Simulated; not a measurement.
## BiOBr (P4/nmm): a many-body input that goes wrong, and its mend

What is wrong with this input for BiOBr (P4/nmm)?

Program: an electronic-structure code. Level of theory: G0W0 on r2SCAN, plane waves, PAW. Results are calculated unless marked as measured.

The database entry behind the starting cell differs from later determinations by our own check (0.1 to 0.3 % short, probably kX units), so it need not match the best structure at ambient conditions.

## 1. Set-up

Symmetry: P4/nmm, No. 129, tetragonal system. The conventional cell has a = 3.916 Å, b = 3.916 Å, c = 8.077 Å, α = 90.00°, β = 90.00°, γ = 90.00°. Bi has 4 O at 2.32 Å and 4 Br at 3.18 Å nearest. Nearest to Br lie 4 Bi at 3.18 Å. Nearest to O lie 4 Bi at 2.32 Å. Farther neighbours and most contacts between anions are not listed.

The cell and positions come from the Crystallography Open Database and are kept as given unless a step says otherwise. Spin-orbit coupling is left out unless a step names it. The default PAW set here is soft_2. Its files were made with PBE.

## 2. First try

The input, input.yaml:

```yaml
crystal:
  lattice:
    - [3.916, 0.0, 0.0]
    - [0.0, 3.916, 0.0]
    - [0.0, 0.0, 8.077]
  atoms:
    - { symbol: Bi, position: [0.0, 0.5, 0.154] }
    - { symbol: Bi, position: [0.5, 0.0, 0.846] }
    - { symbol: Br, position: [0.0, 0.5, 0.653] }
    - { symbol: Br, position: [0.5, 0.0, 0.347] }
    - { symbol: O, position: [0.0, 0.0, 0.0] }
    - { symbol: O, position: [0.5, 0.5, 0.0] }
kpoints:
  mp_grid: { grid: [4, 4, 2] }
hamiltonian:
  xc: r2scan
scf:
  occupations: { method: fixed }
  max_iter: 60
gw:
  n_empty_bands: 130
  ecut_chi: 60
  qp_bands: [v2, c2]
  qp_kpoints: band_edges
  screening: { model: contour_deformation }
total_charge: 2
```

On the command line:

```
> dft run input.yaml --threads 3 --pin off --max-ram 92160MiB --backend cuda --events-out ev --progress --plain --runs-dir out --devices 1 --max-vram 13GiB
```

Numbers of over 12 decimals in the logs are rounded to 6 here.

Output:

```text
GPUs: using 1 of 1 available (devices: 1).
Engine: dft, x86_64-unknown-linux-gnu
Pseudopotentials: kind: paw
Pseudopotential: Bi, paw, valence charge 15, recommended cutoff 500 eV (meta_gga), Bi.paw
Pseudopotential: Br, paw, valence charge 7, recommended cutoff 500 eV (meta_gga), Br.paw
Pseudopotential: O, paw, valence charge 6, recommended cutoff 500 eV (meta_gga), O.paw
Functional definition: r2SCAN
  parameter k0 = 0.174
  parameter k1 = 0.065
  parameter a1 = 4.9479
  exchange = r2scan_x(k0 = k0, k1 = k1, a1 = a1)
  correlation = r2scan_c
device memory: the entry about to start is reckoned to put 2.6 GiB on a device that reports 46.2 GiB free (of which the cap on the GPU budget leaves the run 13.0 GiB)
GPU FFT provider: cuFFT
GPU libraries: cuBLAS 13.8.2, cuFFT 12.4.0, cuSOLVER 12.3.4
Crystal: 6 atoms, lattice volume = 123.861 Å³
Basis set: ecut = 500 eV, 3133 PW (Γ), exchange–correlation on 120×120×240 points (64 copies of the dense FFT grid, shifted against one another)
Bands: 33, of which v1, the nominal top of the filled ones, is band 27 counted from 1 (26 counted from 0)
Symmetry: 16 space group operations
Space group: P4/nmm (ITA 129), of the structure as read, at distance tolerance 5.0e-5 Å
k-points: 12 of 32
Non-local potential: Bi, projectors of the file, l = 0: 2, l = 1: 2, l = 2: 2, l = 3: 2
Non-local potential: Br, projectors of the file, l = 0: 2, l = 1: 2, l = 2: 2
Non-local potential: O, projectors of the file, l = 0: 2, l = 1: 2, l = 2: 1
PAW form: soft (Blöchl's): semilocal exchange-correlation on the pseudo side does not see the compensation charge
PAW frozen core: Bi, regenerated for the run's functional (the file was generated under x = pbe(κ = 0.804, μ = 0.219515), c = pbe(β = 0.066725))
PAW frozen core: Br, regenerated for the run's functional (the file was generated under x = pbe(κ = 0.804, μ = 0.219515), c = pbe(β = 0.066725))
PAW frozen core: O, regenerated for the run's functional (the file was generated under x = pbe(κ = 0.804, μ = 0.219515), c = pbe(β = 0.066725))
PAW one-centre angular grid: Bi, 590 points (default); XC on 160 Gauss nodes
PAW one-centre angular grid: Br, 302 points (default); XC on 160 Gauss nodes
PAW one-centre angular grid: O, 302 points (default); XC on 160 Gauss nodes
Initial density: superposition of atomic densities (neutral atoms scaled as one to the charged cell's electrons: chi_scale 0, normalization atom), corrected by the library's trained network
Initial wavefunctions: pseudopotential atomic-orbital guess
GPU buffer pool allocated for 54000 grid points (all kernels)
GPU transforms: local potential and band sums: pruned to the plane-wave sphere, on 30×30×60
Functional: x = r2scan, c = r2scan; τ floored in thin density (d = 2e-4 eV/Å³)
[...]
SCF iter   3: F=—  HF=-31561.350612 eV  |F-HF|=—  |Δ(HF+E_count)|=   5.20e-1  Δρ=2.75e-2  dr2=3.53e0  dr2_τ=1.33e-1  ethr=1.77e-3  ⟨swp⟩=2.8  Hψ=771  notcnv=0  defer=38
SCF iter   4: F=—  HF=-31560.816011 eV  |F-HF|=—  |Δ(HF+E_count)|=   5.35e-1  Δρ=8.88e-3  dr2=5.09e-1  dr2_τ=6.56e-3  ethr=1.77e-3  ⟨swp⟩=2.1  Hψ=525  notcnv=0  defer=46
SCF iter   5: F=—  HF=-31560.749169 eV  |F-HF|=—  |Δ(HF+E_count)|=   6.68e-2  Δρ=1.16e-2  dr2=4.28e-1  dr2_τ=1.28e-2  ethr=9.43e-4  ⟨swp⟩=2.9  Hψ=552  notcnv=0  defer=44
SCF iter   6: F=—  HF=-31560.726131 eV  |F-HF|=—  |Δ(HF+E_count)|=   2.30e-2  Δρ=2.71e-3  dr2=1.14e-2  dr2_τ=9.17e-4  ethr=7.92e-4  ⟨swp⟩=1.0  Hψ=483  notcnv=0  defer=40
SCF iter   7: F=—  HF=-31560.725063 eV  |F-HF|=—  |Δ(HF+E_count)|=   1.07e-3  Δρ=1.63e-3  dr2=4.05e-3  dr2_τ=7.85e-5  ethr=2.11e-5  ⟨swp⟩=2.0  Hψ=562  notcnv=0  defer=42
SCF iter   8: F=—  HF=-31560.724865 eV  |F-HF|=—  |Δ(HF+E_count)|=   1.98e-4  Δρ=8.99e-4  dr2=9.13e-4  dr2_τ=2.44e-5  ethr=7.49e-6  ⟨swp⟩=2.0  Hψ=455  notcnv=0  defer=43
SCF iter   9: F=—  HF=-31560.724783 eV  |F-HF|=—  |Δ(HF+E_count)|=   8.16e-5  Δρ=5.67e-4  dr2=3.10e-4  dr2_τ=2.99e-6  ethr=1.69e-6  ⟨swp⟩=1.1  Hψ=385  notcnv=0  defer=33
SCF iter  10: F=—  HF=-31560.724828 eV  |F-HF|=—  |Δ(HF+E_count)|=   4.43e-5  Δρ=1.30e-3  dr2=1.69e-3  dr2_τ=2.37e-5  ethr=5.74e-7  ⟨swp⟩=2.1  Hψ=559  notcnv=0  defer=13  recentre
[...]
SCF iter  51: F=—  HF=-31560.724743 eV  |F-HF|=—  |Δ(HF+E_count)|=   1.78e-5  Δρ=1.09e-3  dr2=1.52e-3  dr2_τ=1.83e-5  ethr=2.33e-7  ⟨swp⟩=1.0  Hψ=384  notcnv=0  defer=12
SCF iter  52: F=—  HF=-31560.724745 eV  |F-HF|=—  |Δ(HF+E_count)|=   2.22e-6  Δρ=3.28e-4  dr2=1.38e-4  dr2_τ=1.86e-6  ethr=2.33e-7  ⟨swp⟩=1.0  Hψ=384  notcnv=0  defer=12
SCF iter  53: F=—  HF=-31560.724749 eV  |F-HF|=—  |Δ(HF+E_count)|=   4.08e-6  Δρ=1.10e-3  dr2=1.56e-3  dr2_τ=2.00e-5  ethr=2.33e-7  ⟨swp⟩=1.0  Hψ=384  notcnv=0  defer=12  recentre
SCF iter  54: F=—  HF=-31560.724753 eV  |F-HF|=—  |Δ(HF+E_count)|=   3.39e-6  Δρ=1.10e-3  dr2=1.57e-3  dr2_τ=1.92e-5  ethr=2.33e-7  ⟨swp⟩=1.0  Hψ=384  notcnv=0  defer=12
SCF iter  55: F=—  HF=-31560.724745 eV  |F-HF|=—  |Δ(HF+E_count)|=   7.12e-6  Δρ=3.31e-4  dr2=1.41e-4  dr2_τ=2.06e-6  ethr=2.33e-7  ⟨swp⟩=1.0  Hψ=384  notcnv=0  defer=12
SCF iter  56: F=—  HF=-31560.724747 eV  |F-HF|=—  |Δ(HF+E_count)|=   1.07e-6  Δρ=1.09e-3  dr2=1.55e-3  dr2_τ=2.01e-5  ethr=2.33e-7  ⟨swp⟩=1.0  Hψ=384  notcnv=0  defer=12  recentre
SCF iter  57: F=—  HF=-31560.724744 eV  |F-HF|=—  |Δ(HF+E_count)|=   2.06e-6  Δρ=3.22e-4  dr2=1.33e-4  dr2_τ=1.34e-6  ethr=2.33e-7  ⟨swp⟩=1.0  Hψ=384  notcnv=0  defer=12
SCF iter  58: F=—  HF=-31560.724749 eV  |F-HF|=—  |Δ(HF+E_count)|=   4.22e-6  Δρ=1.10e-3  dr2=1.55e-3  dr2_τ=1.89e-5  ethr=2.33e-7  ⟨swp⟩=8.1  Hψ=1535  notcnv=0  recentre
SCF iter  59: F=—  HF=-31560.724743 eV  |F-HF|=—  |Δ(HF+E_count)|=   5.75e-6  Δρ=3.15e-4  dr2=1.27e-4  dr2_τ=1.45e-6  ethr=2.33e-7  ⟨swp⟩=1.0  Hψ=828  notcnv=0
SCF iter  60: F=—  HF=-31560.724743 eV  |F-HF|=—  |Δ(HF+E_count)|=   2.41e-7  Δρ=3.14e-4  dr2=1.26e-4  dr2_τ=1.46e-6  ethr=2.33e-7  ⟨swp⟩=1.0  Hψ=828  notcnv=0
Error: did not converge after 60 iterations: dr2 = 1.26e-4 (threshold 1.00e-7), under the density mixer `msr1`, which `scf.mixing.algorithm: auto` chose by the deck's other keys (type `scf.mixing.algorithm: msr1` to keep it); at k-index 11, counted from 0 in this SCF's own list of k-points, the highest band that the last eigensolve's fill by count filled, 6.012861 eV, and the lowest that it left empty, 6.012861 eV, l [...]
```

Run time: 6.8 s. Hardware: 1 × NVIDIA H100 80GB HBM3 (shared by 6 runs) with 3 threads of AMD EPYC 7R13 (Zen 3), shared host; peak memory 0.89 GiB.

**What went wrong?**

Residual by cycle:

cycle, log10 residual and a bar from the least value:
```
        1        1.8 ##############################
        6       -1.9 ##########
       12       -3.6 #
       17       -2.8 ######
       22       -3.8 
       28       -2.8 ######
       33       -3.8 #
       39       -2.8 ######
       44       -3.7 #
       49       -3.9 
       55       -3.9 
       60       -3.9
```

The run stopped without converging, so none of its numbers is a property of the system.

After 60 cycles the residual stands at 1.3e-4, against 0.0016 at cycle 31 and a least value of 1.3e-4. The cap of 60 cycles in the input ended the loop.

The program's message: “Error: did not converge after 60 iterations: dr2 = 1.26e-4 (threshold 1.00e-7), under the density mixer `msr1`, which `scf.mixing.algorithm: auto` chose by the deck's other keys (type `scf.mixing.algo …”

The fault: a charged cell. Adding or removing electrons leaves a partly filled band.

## 3. A better input

G0W0 replaces the xc potential by the self-energy, built once from these orbitals. Only a window of levels is corrected, while the sums run over the empty bands that the input names.

Changes to input.yaml since step 2:

```diff
@@ -18,6 +18,5 @@
   occupations: { method: fixed }
-  max_iter: 60
 gw:
-  n_empty_bands: 130
-  ecut_chi: 60
+  n_empty_bands: 99
+  ecut_chi: 50
   qp_bands: [v2, c2]
@@ -25,2 +24 @@
   screening: { model: contour_deformation }
-total_charge: 2
```

Output:

```text
GPUs: using 1 of 1 available (devices: 1).
[...]
GPU FFT provider: cuFFT
GPU libraries: cuBLAS 13.8.2, cuFFT 12.4.0, cuSOLVER 12.3.4
Crystal: 6 atoms, lattice volume = 123.861 Å³
Basis set: ecut = 500 eV, 3133 PW (Γ), exchange–correlation on 120×120×240 points (64 copies of the dense FFT grid, shifted against one another)
Bands: 34, of which v1, the nominal top of the filled ones, is band 28 counted from 1 (27 counted from 0)
[... 1 set-up line as in the run before ...]
[...]
k-points: 12 of 32
[...]
GPU buffer pool allocated for 54000 grid points (all kernels)
[...]
SCF iter   1: F=—  HF=-31547.136034 eV  |F-HF|=—  |Δ(HF+E_count)|=         —  Δρ=6.49e-3  dr2=6.46e-2  dr2_τ=1.23e-1  ethr=1.77e-3  ⟨swp⟩=5.1  Hψ=1514  notcnv=0  defer=46
[...]
0    27      6.4901   -19.6734     3.0146   -16.4814  0.7727     6.3122     6.3127  root
     0    28      6.6576   -19.0089     2.6100   -16.2013  0.7809     6.4595     6.4601  root
     0    29     10.1277   -10.1671    -3.2750   -14.0961  0.8218    10.7858    10.7817  root
     0    30     11.0135   -10.3795    -3.1464   -14.3000  0.8152    11.7938    11.7876  root
     1    27      6.7856   -20.0681     3.0160   -16.9013  0.7752     6.6345     6.6348  root
     1    28      7.1404   -19.9374     2.7130   -17.0968  0.7831     7.0126     7.0129  root
     1    29      9.8964    -9.4813    -3.1773   -13.2269  0.8238    10.4676    10.4647  root
     1    30     10.3339    -9.2756    -3.3071   -13.2322  0.8244    10.9874    10.9834  root
[...]
10    27      6.4677   -19.9884     3.1643   -16.6355  0.7700     6.2786     6.2792  root
    10    28      6.4677   -19.9884     3.1643   -16.6355  0.7700     6.2786     6.2792  root
    10    29     11.1175   -10.1719    -3.2009   -14.0683  0.8191    11.8178    11.8131  root
    10    30     11.1175   -10.1719    -3.2009   -14.0683  0.8191    11.8178    11.8131  root
[key lines of the parts left out:]
SCF converged after 7 iterations
Free energy (F): -31547.204791 eV
Fermi energy:    7.218562 eV
```

Wall time 7.4 s (1 × NVIDIA H100 80GB HBM3 (shared by 6 runs) with 3 threads); peak memory 1.3 GiB.

Numbers from this step:

```yaml
bands_summed: 127
rpa_eps_infinity_on_this_mesh_eigenvalues: 4.694, 6.318, 6.318
plane_waves_in_the_screening_matrix: 101
q_points_in_the_mesh: 32
g0w0_gap_on_the_mesh: 3.175 eV
k_of_the_valence_top: 0, -0.5, -0.5
k_of_the_conduction_bottom: 0, 0, -0.5
starting_gap_on_the_mesh: 2.678 eV
z_at_the_valence_top: 0.7811
z_at_the_conduction_bottom: 0.8238
least_direct_g0w0_gap_on_the_computed_points: 3.452 eV
```

The gap on the mesh goes from 2.68 eV to 3.18 eV, a correction of +0.50 eV. Between the two edge states, bare exchange in place of the xc potential would open the gap by 6.55 eV, and correlation takes back 6.05 eV.

## 4. Summary of results

```json
{
  "first try": "not converged after 6.8 s",
  "better run": "G0W0 gap on the mesh 3.18 eV (4×4×2 mesh, 99 empty bands, screening to 50 eV)"
}
```

What this shows: The second run differs in: empty bands, screening cutoff (eV), cell charge and iteration cap. Bands and cutoff are finite, so the gap is not at the basis limit. The miss can reach some tenths of an eV and take either sign; the mesh is an error of its own. The 4×4×2 mesh is coarse for this cell (its supercell is 16 Å along the shortest edge). The RPA ε∞ on it, from the r2SCAN start, is 4.69 and 6.32; such meshes misread the long-range screening, most where the gap is narrow. Where an edge is built on 6p states of lead, bismuth or thallium, scalar-relativistic gaps usually stand too wide, by a few tenths to over one eV. The many-body steps are scalar-relativistic: spin-orbit coupling is not in them.

[Paths, hosts, dates, memory and timing lines, banners, echoed tables and standing remarks are left out of the program output.]

[Logs are printed without paths, hosts, clocks, repeated set-up lines and the standing remarks that a program may print on its own settings, such as how far it seeks lower states.]

[Runs of the session that timed out or met a known fault of the program may be left out.]

[Cells called generated may have been cut or substituted from an entry of the Crystallography Open Database or the Materials Project.]

[Hosts, paths, dates, database ids (printed as entryN), source tags and the programs' standing remarks are cut or masked in the printed files.]
